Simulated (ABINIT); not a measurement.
An input for ABINIT 10.8.3 (CaF2 (Fluorite)):

```
acell 3*1.0 Angstrom
rprim 
  0.000000000000 2.731000000000 2.731000000000
  2.731000000000 0.000000000000 2.731000000000
  2.731000000000 2.731000000000 -0.000000000000
ntypat 2
znucl 20 9
natom 3
typat 1 2 2
xred 
  0.000000000000 0.000000000000 0.000000000000
  0.250000000000 0.250000000000 0.250000000000
  0.750000000000 0.750000000000 0.750000000000
pp_dirpath "pseudos"
pseudos "Ca.upf, F.upf"
ecut 36
ngkpt 4 4 4
nshiftk 1
shiftk 0 0 0
kptopt 1
chksymbreak 0
istwfk *1
occopt 1
irdwfk 1
optdriver 4
nband 38
gwcalctyp 10
ecutsigx 36
symsigma 1
nkptgw 8
kptgw 
  0.0000000000 0.0000000000 0.0000000000
  0.2500000000 0.0000000000 0.0000000000
  0.5000000000 0.0000000000 0.0000000000
  0.2500000000 0.2500000000 0.0000000000
  0.5000000000 0.2500000000 0.0000000000
  -0.2500000000 0.2500000000 0.0000000000
  0.5000000000 0.5000000000 0.0000000000
  -0.2500000000 0.5000000000 0.2500000000
bdgw 
  7 18
  7 18
  7 18
  7 18
  7 18
  7 18
  7 18
  7 18
ecuteps 3.9
irdscr 1
ppmodel 1
irdqps 1
indata_prefix "in"
outdata_prefix "out"
tmpdata_prefix "tmp"
```

```sh
OMP_NUM_THREADS=1 mpirun -n 4 abinit run.abi > log
```

How long will it take on 4 MPI ranks of Arm Neoverse V2, shared host, and how much memory?

It took 18 s; on shared hardware allow 8.9 s to 36 s. Peak host memory was 0.96 GiB.

[Paths, hosts, dates, memory and timing lines, banners, echoed tables and standing remarks are left out of the program output.]

[Logs are printed without paths, hosts, clocks, repeated set-up lines and the standing remarks that a program may print on its own settings, such as how far it seeks lower states.]

[Runs of the session that timed out or met a known fault of the program may be left out.]

[Hosts, paths, dates, database ids (printed as entryN), source tags and the programs' standing remarks are cut or masked in the printed files.]

[G0W0 gaps are taken among the corrected bands and points alone; a level outside them can change the order at an edge.]

[Where the unnamed code stands beside ABINIT at settings called matched, ABINIT's density can come from a denser mesh and the files from another edition; pairs whose starting gaps differed by over 0.03 eV were left out, so agreement reads better than it is.]
